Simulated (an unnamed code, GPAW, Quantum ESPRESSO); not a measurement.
# The valence band of GaS as photoemission sees it, part 3 of 9

What would valence photoemission of GaS look like, and what sets its shape?

unnamed code, Quantum ESPRESSO 7.5 and GPAW 26.7.0; DFT, PBEsol, plane-wave PAW, default files, scalar-relativistic (the session's first sound run).

So far. Step 2 (The base run): At this level the gap is 1.46 eV on the path.

### Step 4. With LDA

This step: DFT, LDA, plane-wave PAW, default files, scalar-relativistic (unnamed code).

The run is repeated with LDA on the same cell, to see how much the levels hang on the functional.

File input.yaml:

```yaml
crystal:
  lattice:
    - [3.585, 0.0, 0.0]
    - [-1.7925, 3.1047010726, 0.0]
    - [0.0, 0.0, 15.5]
  atoms:
    - { symbol: Ga, position: [0.6666666667, 0.3333333333, 0.83] }
    - { symbol: Ga, position: [0.3333333333, 0.6666666667, 0.33] }
    - { symbol: Ga, position: [0.6666666667, 0.3333333333, 0.67] }
    - { symbol: Ga, position: [0.3333333333, 0.6666666667, 0.17] }
    - { symbol: S, position: [0.6666666667, 0.3333333333, 0.4] }
    - { symbol: S, position: [0.3333333333, 0.6666666667, 0.9] }
    - { symbol: S, position: [0.6666666667, 0.3333333333, 0.1] }
    - { symbol: S, position: [0.3333333333, 0.6666666667, 0.6] }
kpoints:
  mp_grid: { grid: [6, 6, 2] }
  band_path:
    path:
      - [[0.0, 0.0, 0.0], [0.5, 0.0, 0.0], [0.333333, 0.333333, 0.0], [0.0, 0.0, 0.0], [0.0, 0.0, 0.5], [0.5, 0.0, 0.5], [0.333333, 0.333333, 0.5], [0.0, 0.0, 0.5]]
      - [[0.5, 0.0, 0.5], [0.5, 0.0, 0.0]]
      - [[0.333333, 0.333333, 0.5], [0.333333, 0.333333, 0.0]]
    npoints: 10
scf:
  occupations: { method: fermi_dirac, width: 0.02 }
  n_extra_bands: 20
hamiltonian:
  xc: lda
  pseudopotentials: { kind: paw }
output:
  forces: true
  stress: true
  dos:
    projected: true
    de: 0.05
    e_range: [-28, 12]
    nscf_kmesh: { grid: [12, 12, 4] }
  fatbands: true
```

Launch:

```bash
$ dft run input.yaml --threads 4 --pin off --max-ram 8192MiB --backend cpu --events-out ev --progress --plain --runs-dir out
```

Numbers of over 12 decimals in the logs are rounded to 6 here.

Output:

```text
[...]
Crystal: 8 atoms, lattice volume = 172.520 Å³
Basis set: ecut = 420 eV, 3333 PW (Γ)
Bands: 58, of which v1, the nominal top of the filled ones, is band 38 counted from 1 (37 counted from 0)
Symmetry: 24 space group operations
[...]
k-points: 14 of 72
[...]
SCF iter   1: F=—  HF=-18311.192536 eV  |F-HF|=—  |Δ(HF+E_count)|=         —  Δρ=7.06e-3  dr2=1.09e-1  ethr=1.77e-3  ⟨swp⟩=6.0  Hψ=3334  notcnv=0  defer=23
[...]
SCF iter   7: F=-18311.164269 eV  HF=-18311.164269 eV  |F-HF|=3.12e-8  |Δ(HF+E_count)|=   2.91e-7  Δρ=6.86e-6  dr2=9.80e-8  ethr=1.32e-10  ⟨swp⟩=9.7  Hψ=4446  notcnv=0
SCF 1 converged in 7 iterations: F = -18311.164269 eV  dr2 = 9.80e-8
[...]
SCF converged after 7 iterations
Free energy (F): -18311.164269 eV
[...]
Internal energy: -18311.164269 eV  (E = F + TS)
E sigma→0 (E₀):  -18311.164269 eV
Fermi energy:    6.795374 eV
[...]
--- Forces (eV/Å), atoms counted from 1 ---
  atom   1  Ga    -0.00000000     0.00000000    -0.16202020
  atom   2  Ga    -0.00000000    -0.00000000    -0.16202020
  atom   3  Ga    -0.00000000     0.00000000     0.16202020
  atom   4  Ga    -0.00000000    -0.00000000     0.16202020
  atom   5  S      0.00000000     0.00000000    -0.26274795
  atom   6  S     -0.00000000    -0.00000000    -0.26274795
  atom   7  S      0.00000000     0.00000000     0.26274795
  atom   8  S     -0.00000000    -0.00000000     0.26274795
  max |Σ_I F_I| component: 6.48e-17 eV/Å
--- Stress (GPa, compression-positive) ---
       -2.708185       0.000000       0.000000
        0.000000      -2.708185       0.000000
        0.000000       0.000000      -3.406384
  P = ⅓ Tr σ = -2.9409 GPa (-29.409 kbar)
--- Band table (eV; the first three rows and the last of 14) ---
  k-point 0: bands = [... 34 lower, 4.5822, 4.6774, 4.6774, 6.1015, 7.5013, 8.2543, 8.7303, 8.9431, ... 16 higher]
  k-point 1: bands = [... 34 lower, 4.6466, 4.6466, 5.3194, 5.3194, 7.9873, 7.9873, 8.8177, 8.8177, ... 16 higher]
  k-point 2: bands = [... 34 lower, 4.1937, 4.3326, 4.9776, 5.8834, 8.6445, 8.9383, 9.0292, 9.3215, ... 16 higher]
  k-point 13: bands = [... 34 lower, 3.5165, 3.5165, 4.2380, 4.2380, 7.9800, 7.9800, 8.9910, 8.9910, ... 16 higher]
```

It took 12 s on 4 threads of Intel Xeon at 2.60GHz (Ice Lake), shared host; peak memory 0.81 GiB.

Numbers from this step:

```
free energy                                    : -18311.1643 eV
Fermi energy                                   : 6.795 eV
pressure                                       : -2.941 GPa
gap on the k-mesh                              : 1.400 eV
share of occupied states in no projected shell : 0.0033 of the occupied states in the window
gap on the path                                : 1.400 eV
least direct gap on the path                   : 1.400 eV
```

The electronic bands at the labelled points (eV, zero at the valence-band maximum; v1 is the highest filled band, c1 the lowest empty one):

```
    point     v4     v3     v2     v1    c1    c2    c3    c4
        Γ  -1.52  -1.42  -1.42   0.00  1.40  2.15  2.63  2.84
  halfway  -2.24  -2.07  -1.04  -0.61  2.19  2.58  2.64  2.70
        M  -2.60  -2.38  -2.26  -1.68  1.43  1.46  1.93  2.19
  halfway  -2.71  -2.25  -2.22  -1.67  2.15  2.17  2.28  2.93
        K  -2.38  -2.38  -2.00  -2.00  1.64  2.20  3.00  3.00
  halfway  -2.68  -2.32  -0.98  -0.79  2.83  2.96  3.09  3.20
        Γ  -1.52  -1.42  -1.42   0.00  1.40  2.15  2.63  2.84
  halfway  -1.43  -1.43  -1.30  -0.26  1.58  2.09  2.65  2.80
        A  -1.46  -1.46  -0.78  -0.78  1.89  1.89  2.72  2.72
  halfway  -2.12  -2.12  -0.76  -0.76  2.34  2.34  2.68  2.68
        L  -2.60  -2.60  -1.97  -1.97  1.63  1.63  1.86  1.86
  halfway  -2.45  -2.45  -1.89  -1.89  2.16  2.16  2.56  2.56
        H  -2.58  -2.58  -1.86  -1.86  1.88  1.88  2.89  2.89
  halfway  -2.74  -2.74  -0.84  -0.84  2.94  2.94  3.11  3.11
        A  -1.46  -1.46  -0.78  -0.78  1.89  1.89  2.72  2.72
jump to L  -2.60  -2.60  -1.97  -1.97  1.63  1.63  1.86  1.86
  halfway  -2.61  -2.44  -2.18  -1.76  1.46  1.60  1.84  2.09
        M  -2.60  -2.38  -2.26  -1.68  1.43  1.46  1.93  2.19
jump to H  -2.58  -2.58  -1.86  -1.86  1.88  1.88  2.89  2.89
  halfway  -2.49  -2.49  -1.92  -1.92  1.70  2.09  2.94  2.94
        K  -2.38  -2.38  -2.00  -2.00  1.64  2.20  3.00  3.00
```

Of the projections kept (Ga s, Ga p, S s, S p, not projected), the largest for each band there; the rest of the weight can lie on other orbitals:

```
point        v4        v3         v2         v1         c1         c2         c3         c4
    Γ  S p 0.88  S p 0.90   S p 0.90   S p 0.76  Ga s 0.40   S p 0.30  Ga p 0.40  Ga p 0.41
    M  S p 0.79  S p 0.81   S p 0.46   S p 0.48  Ga p 0.51  Ga s 0.49  Ga p 0.47  Ga s 0.41
    K  S p 0.87  S p 0.87  Ga p 0.53  Ga p 0.53  Ga p 0.50  Ga p 0.55  Ga s 0.54  Ga s 0.54
    Γ  S p 0.88  S p 0.90   S p 0.90   S p 0.76  Ga s 0.40   S p 0.30  Ga p 0.40  Ga p 0.41
    A  S p 0.90  S p 0.90   S p 0.69   S p 0.69  Ga s 0.32  Ga s 0.32  Ga p 0.43  Ga p 0.43
    L  S p 0.80  S p 0.80   S p 0.47   S p 0.47  Ga p 0.44  Ga p 0.44  Ga s 0.38  Ga s 0.38
```

Maxima picked by a test of local sharpness, so broad peaks and shoulders can be missing; peaks within 0.45 eV of a curve's cut are left out. Valence peaks, by row:

```
photon energy (eV)  binding energy (eV)  height (% of the maximum within 13 eV)  main shell  its share (%)
              21.2                6.604                                   28.02        S 3p          87.47
              21.2                2.604                                     100        S 3p          93.11
                60                 14.9                                   692.3       Ga 3d          97.87
                60                6.654                                   42.11        S 3p          49.96
                60                2.604                                   87.33        S 3p          91.56
               600                 14.9                                   932.9       Ga 3d          99.11
               600                6.704                                   26.04       Ga 4s             32
               600                2.604                                   39.74        S 3p          77.08
              1487                 14.9                                   593.5       Ga 3d          97.28
              1487                6.704                                   41.42       Ga 4s          51.35
              1487                4.104                                   29.82        S 3p          45.33
              1487                2.604                                   38.81        S 3p          64.96
              5950                 14.9                                     120       Ga 3d          80.11
              5950                12.55                                     100        S 3s          83.12
              5950                6.754                                   68.61       Ga 4s          75.85
              5950                4.204                                   26.57       Ga 4s          43.49
              5950                2.654                                   23.25        S 3p          32.36
```

Spectra as before, but with a recipe of its own (widths, and in some runs the light), which changes peak heights and what is resolved: Gaussian 0.6 eV, Lorentzian 0.1 eV plus 0.05 times the binding energy, linear light, analyser at 0°, Fermi edge at 300 K; some photon energies differ too.

The two runs compared:

```
                         quantity  this run  base run  difference
             gap on the path (eV)    1.3998    1.4613     -0.0615
least direct gap on the path (eV)    1.3998    1.5351      -0.135
           gap on the k-mesh (eV)    1.3998    1.4613     -0.0615
```

The two runs differ clearly in the least direct gap on the path: 1.40 eV against 1.54 eV.

At this level the gap is 1.40 eV on the path.

(Part 3 of 9 ends here.)

[Logs are printed without paths, hosts, clocks, repeated set-up lines and the standing remarks that a program may print on its own settings, such as how far it seeks lower states.]

[Hosts, paths, dates, database ids (printed as entryN), source tags and the programs' standing remarks are cut or masked in the printed files.]

[Maps of the electrostatic potential energy from the unnamed code leave out the sawtooth potential of an applied field or a dipole correction, so their vacuum need not be flat; work functions include it.]

[Peak lists hold at most the 14 tallest peaks of each spectrum; further lines can be left out.]
